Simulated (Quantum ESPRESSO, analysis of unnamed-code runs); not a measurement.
Entries from a set of simulations; values are calculated unless marked as measured.

## V_N in AlN (P6_3mc): configuration coordinates (+1/0) (Quantum ESPRESSO)

The cell holds 71 atoms: 36 Al and 35 N. Cell: a = 9.277 Å, b = 9.277 Å, c = 9.906 Å, α = 90.0°, β = 90.0°, γ = 120.0°. It derives from AlN. Nearest the centre at fractional (0.556, 0.444, 0.440): Al57 at 1.83 Å, Al26 at 1.84 Å, Al34 at 1.85 Å, Al33 at 1.98 Å, Al36 at 3.02 Å, N42 at 3.06 Å, N66 at 3.06 Å, N58 at 3.06 Å.

| Item | Value |
| --- | --- |
| method | Quantum ESPRESSO plane-wave DFT, LDA, GBRV 1.5 LDA potentials; relaxation of all atoms of a defect supercell at fixed charge in a uniform background (and 2 further levels or steps) |
| program | Quantum ESPRESSO 7.5 and analysis of the unnamed code runs 0.2.0 |
| settings of one run | cutoff 612.256 eV, 150 bands, potential files N: n_lda_v1.2.uspp.F.UPF, Al: al_lda_v1.uspp.F.UPF, valence N: 5.0, Al: 3.0 e, potential kinds N: us, Al: us, LDA form PZ81 |
| cost | 12 runs, 25 min in all on 4 MPI ranks of Arm Neoverse N1, shared host (the runs of this entry) |
| notes | The program’s warnings: negative rho. These are differences at fixed charge from uncorrected cell energies; ions beyond the cell can’t answer, so in an ionic host they are too small. No level is placed here, since that needs the host’s edges and a correction. Limits: one start from small random displacements, which can miss a deeper distorted minimum; one cell of 71 atoms at the zone centre, images 9.3 Å apart; that one point can miss the host’s band edges, so a level near an edge may be bound by the sampling alone; LDA makes the gap too small and tends to spread out bound carriers. |
| ΔQ | 1.20 amu½ Å |
| relaxation energy of charge plus 1 | 0.46 eV |
| relaxation energy of charge 0 | 0.42 eV |
| Huang–Rhys factor of charge 0 | 8.5 |

The change of charge moves the atoms by ΔQ = 1.20 amu½ Å, and the cell's lattice takes up 0.46 eV (charge +1) and 0.42 eV (charge 0). From the minimum of charge 0 to that of charge +1 the largest moves are about 0.10 Å, by 3 Al atoms, 1.8 Å from the defect's centre.

[Hosts, paths, dates, database ids (printed as entryN), source tags and the programs' standing remarks are cut or masked in the printed files.]
